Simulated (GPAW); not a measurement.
**Dielectric function and optical constants of RbCl**

Wanted: where RbCl starts to absorb, how strongly, and its refractive index. The cell comes from an older database entry, whose edges can differ from later determinations, mostly by under a per cent.

Calculated with GPAW 26.7.0; DFT, PBE, plane-wave PAW (GPAW data sets), scalar-relativistic, RPA, optical limit.

The database entry behind the starting cell differs from later determinations by our own check (about 0.5 % short), so it need not match the best structure at ambient conditions.

## Step 1: The starting structure

Symmetry: Fm-3m, No. 225, cubic system. The conventional cell has a = 6.548 Å, b = 6.548 Å, c = 6.548 Å, α = 90.00°, β = 90.00°, γ = 90.00°. Rb has 6 Cl at 3.27 Å nearest. Nearest to Cl lie 6 Rb at 3.27 Å. Farther neighbours and most contacts between anions are not listed.

Coordinates:

```
Rb Cl
1.0
     0.00000    3.27400    3.27400
     3.27400    0.00000    3.27400
     3.27400    3.27400    0.00000
Rb Cl
1 1
Direct
  0.00000 0.00000 0.00000
  0.50000 0.50000 0.50000
```

## Step 2: Bands for the response

At the fixed density, many empty bands are solved on the mesh of the response, since the spectrum sums over them.

This step: DFT, PBE, plane-wave PAW (GPAW data sets), scalar-relativistic, bands at fixed density (GPAW 26.7.0).

Contents of nscf.py:

```python
from ase.dft.bandgap import bandgap
from gpaw import GPAW, FermiDirac

calc = GPAW('gs.gpw').fixed_density(kpts={'size': (9, 9, 9), 'gamma': True}, nbands=66, convergence={'bands': 60},
                                    occupations=FermiDirac(0.001), txt='nscf.txt')
print('gap (eV)', bandgap(calc, output=None)[0])
print('direct gap (eV)', bandgap(calc, direct=True, output=None)[0])
print('top band over the Fermi level (eV)', min(calc.get_eigenvalues(kpt=k)[59] for k in range(len(calc.get_ibz_k_points()))) - calc.get_fermi_level())
calc.write('full.gpw', mode='all')
```

The run is started by

```
> OMP_NUM_THREADS=1 python nscf.py
```

Numbers of over 12 decimals in the logs are rounded to 6 here.

Output:

```text
Diagonalizing LCAO Hamiltonian
Converting LCAO to pw mode
convergence criteria:
- Maximum integral of absolute [eigenst]ate change: 4e-08 eV^2 / valence electron
maximum number of iterations: 150

SCF iterations
|iter     |      energy | eigst |  dens |
|iter:   1||             | +4.05 |       |
|iter:   2||             | +2.80 |       |
|iter:   3||             | +1.60 |       |
|iter:   4||             | +0.19 |       |
|iter:   5||             | -0.79 |       |
|iter:   6||             | -1.74 |       |
|iter:   7||             | -2.48 |       |
|iter:   8||             | -3.31 |       |
|iter:   9||             | -4.05 |       |
|iter:  10||             | -4.82 |       |
|iter:  11||             | -5.37 |       |
|iter:  12||             | -5.80 |       |
|iter:  13||             | -6.23 |       |
|iter:  14||             | -6.56 |       |
|iter:  15||             | -6.98 |       |
|iter:  16||             | -7.31 |       |
|iter:  17||             | -7.60c|       |
SCF steps: 17
  __  _  _
 | _ |_)|_||  |
 |__||  | ||/\| - 26.7.0

Versions:
  Python: 3.12.14
  ASE:    3.29.0
  Numpy:  2.5.5
  Scipy:  1.18.1
  Libxc:  7.0.0

Input parameters:
  mode=PW(ecut=500.0),
  convergence={'bands': 60},
  gpts=array([24, 24, 24]),
  kpts=MonkhorstPack(size=(9, 9, 9), gamma=True),
  maxiter=150,
  nbands=66,
  occupations=Occupations(name='fermi-dirac', width=0.001, fixmagmom=False),
  parallel={},
  xc=XC(name='PBE')

--- standard output ---
gap (eV) 5.050317
direct gap (eV) 5.050317
top band over the Fermi level (eV) 37.926068
```

Elapsed: 1.9 min, on 1 thread of Arm Neoverse V1, shared host; peak memory 0.22 GiB.

Read-outs, printed or worked out from the files:

```
gap on the k-mesh      : 5.050 eV
direct gap on the mesh : 5.050 eV
```

## Step 3: Dielectric function, RPA

Local fields let the induced charge screen the field inside the cell, which as a rule lowers ε, most along directions where the density is uneven.

This step: DFT, PBE, plane-wave PAW (GPAW data sets), scalar-relativistic, RPA, optical limit (GPAW 26.7.0).

Contents of df.py:

```python
from gpaw.response.df import DielectricFunction

df = DielectricFunction('full.gpw', frequencies={'type': 'nonlinear', 'domega0': 0.03, 'omega2': 8},
                        ecut=50,
                        eta=0.15,
                        nbands=60,
                        txt='df.txt')
for direction in ['x']:
    df.get_dielectric_function(xc='RPA', direction=direction, filename=f'df_{direction}.csv')
```

The run is started by

```
> OMP_NUM_THREADS=1 python df.py
```

Output:

```text
Using integrator: PointIntegrator
NonLinearFrequencyDescriptor(from 0.000 to 70.925 eV, 507 points)
Nonperiodic BCs:  [False False False]
Using integrator: PointIntegrator
NonLinearFrequencyDescriptor(from 0.000 to 70.925 eV, 507 points)
Nonperiodic BCs:  [False False False]

Calculating chi0 body with:
    Ground state adapter containing:
    Number of spins: 1
    Number of kpoints: 729
    Number of irreducible kpoints: 35
    Number of completely occupied states: 8
    Number of partially occupied states: 8

    Linear response parametrization:
    q_c: [0.0, 0.0, 0.0]
    Number of frequency points: 507
    Planewave cutoff: 50.0
    Number of bands: 60
    Number of planewaves: 59
    Broadening (eta): 0.15

Integrating chi0 body.

Symmetries of q_c:
    Direct symmetries (Uq -> q): 48
    Indirect symmetries (TUq -> q): 0
In total 48 allowed symmetries.

35 groups of equivalent kpoints. 95.198903% reduction.

Integral kind: spectral function

Calculating chi0 optical extensions with:
    Ground state adapter containing:
    Number of spins: 1
    Number of kpoints: 729
    Number of irreducible kpoints: 35
    Number of completely occupied states: 8
    Number of partially occupied states: 8

    Linear response parametrization:
    Number of frequency points: 507
    Planewave cutoff: 50.0
    Number of bands: 60
    Number of planewaves: 59
    Broadening (eta): 0.15
Integrating chi0 head and wings.

Symmetries of q_c:
    Direct symmetries (Uq -> q): 48
    Indirect symmetries (TUq -> q): 0
In total 48 allowed symmetries.

35 groups of equivalent kpoints. 95.198903% reduction.

Integral kind: spectral function wings
```

It took 14 s on 1 thread; peak memory 0.29 GiB.

This step gave:

- electronic dielectric constant ε∞, mean over x, y and z (by symmetry where fewer were run): 2.198
- main peak of Im epsilon, first axis: 10.71 eV

Some rows of df_x.csv (energy; Re and Im without local fields; Re and Im with them):

```text
0.000000, 2.601715, 0.000000, 2.198297, 0.000000
0.429336, 2.604823, 0.002181, 2.200520, 0.001560
0.878195, 2.614839, 0.004545, 2.207686, 0.003253
1.347938, 2.633161, 0.007218, 2.220803, 0.005171
1.840057, 2.661865, 0.010390, 2.241382, 0.007456
2.356191, 2.704155, 0.014382, 2.271773, 0.010351
2.898142, 2.765252, 0.019787, 2.315843, 0.014311
3.467895, 2.854443, 0.027896, 2.380599, 0.020350
4.067647, 2.990954, 0.042315, 2.480957, 0.031423
4.699832, 3.229704, 0.082251, 2.661773, 0.064304
5.367152, 3.604772, 0.485085, 2.942103, 0.424710
6.072622, 3.752785, 0.911520, 2.942011, 0.761157
6.819608, 3.834444, 1.643616, 2.955501, 1.130374
7.611886, 3.306211, 2.592008, 2.739298, 1.678649
8.453705, 1.748656, 2.004163, 1.449569, 1.638810
9.349861, 3.206775, 1.911079, 2.337891, 0.999054
10.305790, 1.180284, 3.029826, 1.623995, 2.033952
11.327680, 0.064591, 1.456291, 0.347744, 1.867304
12.422601, 1.269980, 0.923554, 0.872621, 0.727675
13.598673, 1.661291, 1.156708, 1.213984, 0.691413
```

Values under the direct gap are tails of Lorentzian lines. The Im ε, E ∥ x by photon energy; read off at these points:

| photon energy (eV) | Im ε, E ∥ x |
| --- | --- |
| 0.00 | 0 |
| 0.50 | 0.00182 |
| 1.00 | 0.00373 |
| 1.50 | 0.00584 |
| 2.00 | 0.00829 |
| 2.50 | 0.0113 |
| 3.00 | 0.0152 |
| 3.50 | 0.0208 |
| 4.00 | 0.0297 |
| 4.50 | 0.0483 |
| 5.00 | 0.135 |
| 5.50 | 0.441 |
| 6.00 | 0.700 |
| 6.50 | 0.803 |
| 7.00 | 1.30 |
| 7.50 | 1.61 |
| 7.91 | 2.22 |
| 8.00 | 2.18 |
| 8.50 | 1.56 |
| 9.00 | 0.822 |
| 9.50 | 1.20 |
| 10.00 | 2.14 |
| 10.10 | 2.28 |
| 10.50 | 2.10 |
| 10.74 | 2.41 |
| 11.00 | 1.98 |
| 11.50 | 1.35 |
| 12.00 | 0.885 |
| 12.50 | 0.731 |
| 13.00 | 0.683 |
| 13.50 | 0.648 |

Table of Re ε, E ∥ x by photon energy:

| photon energy (eV) | Re ε, E ∥ x |
| --- | --- |
| 0.0 | 2.20 |
| 0.5 | 2.20 |
| 1.0 | 2.21 |
| 1.5 | 2.23 |
| 2.0 | 2.25 |
| 2.5 | 2.28 |
| 3.0 | 2.33 |
| 3.5 | 2.38 |
| 4.0 | 2.47 |
| 4.5 | 2.59 |
| 5.0 | 2.80 |
| 5.5 | 2.81 |
| 6.0 | 3.02 |
| 6.5 | 3.15 |
| 7.0 | 2.87 |
| 7.5 | 2.83 |
| 8.0 | 2.12 |
| 8.5 | 1.40 |
| 9.0 | 1.85 |
| 9.5 | 2.46 |
| 10.0 | 2.25 |
| 10.5 | 1.73 |
| 11.0 | 0.888 |
| 11.5 | 0.277 |
| 12.0 | 0.620 |
| 12.5 | 0.911 |
| 13.0 | 1.02 |
| 13.5 | 1.18 |

The loss function −Im 1/ε at q → 0, E ∥ x has structure finer than the step of the table below, so its rows give means over 0.5 eV, whole bins alone (the curve runs from 0 to 14.0 eV). Peaks (eV: height): 8.58: 0.370, 11.63: 0.775.

Values under the direct gap are tails of Lorentzian lines. Table of loss function −Im 1/ε at q → 0, E ∥ x by energy loss; means over each step:

energy loss (eV), loss function −Im 1/ε at q → 0, E ∥ x and a bar:
```
      0.5      0.000 
      1.0      0.001 
      1.5      0.001 
      2.0      0.002 
      2.5      0.002 
      3.0      0.003 
      3.5      0.004 
      4.0      0.005 
      4.5      0.007 
      5.0      0.018 #
      5.5      0.047 ##
      6.0      0.069 ###
      6.5      0.086 ####
      7.0      0.125 #####
      7.5      0.149 ######
      8.0      0.231 #########
      8.5      0.339 ##############
      9.0      0.215 #########
      9.5      0.161 #######
     10.0      0.229 #########
     10.5      0.297 ############
     11.0      0.407 #################
     11.5      0.667 ###########################
     12.0      0.733 ##############################
     12.5      0.552 #######################
     13.0      0.450 ##################
     13.5      0.375 ###############
```

Refractive index n and extinction k against photon energy:

| photon energy (eV) | n | k |
| --- | --- | --- |
| 0.0 | 1.48 | 0 |
| 0.5 | 1.48 | 6.1e-4 |
| 1.0 | 1.49 | 0.00126 |
| 1.5 | 1.49 | 0.00196 |
| 2.0 | 1.50 | 0.00276 |
| 2.5 | 1.51 | 0.00374 |
| 3.0 | 1.53 | 0.00499 |
| 3.5 | 1.54 | 0.00673 |
| 4.0 | 1.57 | 0.00947 |
| 4.5 | 1.61 | 0.0150 |
| 5.0 | 1.67 | 0.0403 |
| 5.5 | 1.68 | 0.131 |
| 6.0 | 1.75 | 0.200 |
| 6.5 | 1.79 | 0.224 |
| 7.0 | 1.73 | 0.375 |
| 7.5 | 1.75 | 0.462 |
| 8.0 | 1.61 | 0.678 |
| 8.5 | 1.32 | 0.589 |
| 9.0 | 1.39 | 0.295 |
| 9.5 | 1.61 | 0.374 |
| 10.0 | 1.64 | 0.654 |
| 10.5 | 1.49 | 0.703 |
| 11.0 | 1.24 | 0.801 |
| 11.5 | 0.910 | 0.741 |
| 12.0 | 0.922 | 0.480 |
| 12.5 | 1.02 | 0.358 |
| 13.0 | 1.06 | 0.322 |
| 13.5 | 1.12 | 0.288 |

Values under the direct gap are tails of Lorentzian lines. Table of Im ε, E ∥ x by photon energy; read off at these points:

| photon energy (eV) | without local fields | with local fields |
| --- | --- | --- |
| 0.000 | 0 | 0 |
| 0.250 | 0.00127 | 9.0e-4 |
| 0.500 | 0.00255 | 0.00182 |
| 0.750 | 0.00386 | 0.00276 |
| 1.000 | 0.00521 | 0.00373 |
| 1.250 | 0.00664 | 0.00475 |
| 1.500 | 0.00815 | 0.00584 |
| 1.750 | 0.00977 | 0.00701 |
| 2.000 | 0.0115 | 0.00829 |
| 2.250 | 0.0135 | 0.00970 |
| 2.500 | 0.0157 | 0.0113 |
| 2.750 | 0.0181 | 0.0131 |
| 3.000 | 0.0210 | 0.0152 |
| 3.250 | 0.0244 | 0.0177 |
| 3.500 | 0.0285 | 0.0208 |
| 3.750 | 0.0336 | 0.0246 |
| 4.000 | 0.0402 | 0.0297 |
| 4.250 | 0.0493 | 0.0369 |
| 4.500 | 0.0632 | 0.0483 |
| 4.750 | 0.0895 | 0.0705 |
| 5.000 | 0.162 | 0.135 |
| 5.250 | 0.311 | 0.266 |
| 5.500 | 0.501 | 0.441 |
| 5.750 | 0.508 | 0.425 |
| 6.000 | 0.841 | 0.700 |
| 6.250 | 0.885 | 0.697 |
| 6.500 | 1.17 | 0.803 |
| 6.750 | 1.64 | 1.14 |
| 7.000 | 1.94 | 1.30 |
| 7.250 | 2.01 | 1.28 |
| 7.500 | 2.49 | 1.61 |
| 7.750 | 2.80 | 1.82 |
| 7.907 | 3.11 | 2.22 |
| 8.000 | 2.92 | 2.18 |
| 8.250 | 2.41 | 1.92 |
| 8.500 | 1.92 | 1.56 |
| 8.750 | 1.41 | 1.03 |
| 9.000 | 1.30 | 0.822 |
| 9.250 | 1.69 | 0.927 |
| 9.500 | 2.36 | 1.20 |
| 9.750 | 3.44 | 1.68 |
| 9.957 | 3.70 | 2.06 |
| 10.000 | 3.70 | 2.14 |
| 10.250 | 3.13 | 2.13 |
| 10.500 | 3.23 | 2.10 |
| 10.750 | 2.70 | 2.39 |
| 11.000 | 2.10 | 1.98 |
| 11.250 | 1.68 | 2.03 |
| 11.500 | 1.10 | 1.35 |
| 11.750 | 0.984 | 1.05 |
| 12.000 | 0.881 | 0.885 |
| 12.250 | 0.852 | 0.764 |
| 12.500 | 0.977 | 0.731 |
| 12.750 | 0.980 | 0.703 |
| 13.000 | 0.922 | 0.683 |
| 13.250 | 0.954 | 0.658 |
| 13.500 | 1.07 | 0.648 |
| 13.686 | 1.20 | 0.740 |
| 13.750 | 1.17 | 0.750 |

From ε follow the optical constants at some laser and lamp lines:

| wavelength (nm) | n | k | R (%) | 1/α |
| --- | --- | --- | --- | --- |
| 1550 | 1.49 | 0.001 | 3.8 | 124 µm |
| 1064 | 1.49 | 0.001 | 3.9 | 57 µm |
| 800 | 1.49 | 0.002 | 3.9 | 31 µm |
| 633 | 1.50 | 0.003 | 4.0 | 19 µm |
| 450 | 1.52 | 0.004 | 4.2 | 8.3 µm |
| 405 | 1.53 | 0.005 | 4.4 | 6.2 µm |
| 248 | 1.67 | 0.040 | 6.4 | 490 nm |

Below the direct gap, k and the depth come from the tails of the Lorentzian lines, not from transitions.

Rows near the edge hang on the gap, which this functional as a rule makes too small, and phonon-assisted absorption is left out.

## Step 4: What came out

```
electronic dielectric constant ε∞, mean over x, y and z (by symmetry where fewer were run) (RPA) : 2.20
main peak of Im epsilon, first axis                                                              : 10.7 eV
```

In words: At this level (PBE, RPA) RbCl has ε∞ = 2.20 and n = 1.49 at 1550 nm, and Im ε peaks at 10.7 eV. On the mesh the gap is 5.05 eV and the least direct gap 5.05 eV. Local fields change the static value along x from 2.60 to 2.20 (-16 %). Distinct maxima of Im ε, read by a parabola through the highest points, lie at 7.93 eV (2.2), 10.12 eV (2.3), 10.71 eV (2.4) and 11.19 eV (2.1). Excitons and phonon-assisted transitions are missing; PBE gaps are as a rule too small, which pulls the onset down and ε∞ up. The sum runs over mesh points, so small or evenly spaced maxima can still be ripples of the mesh.

[Machine, clock and banner lines and Python warnings are left out of the logs.]

[Logs are printed without paths, hosts, clocks, repeated set-up lines and the standing remarks that a program may print on its own settings, such as how far it seeks lower states.]

[Hosts, paths, dates, database ids (printed as entryN), source tags and the programs' standing remarks are cut or masked in the printed files.]
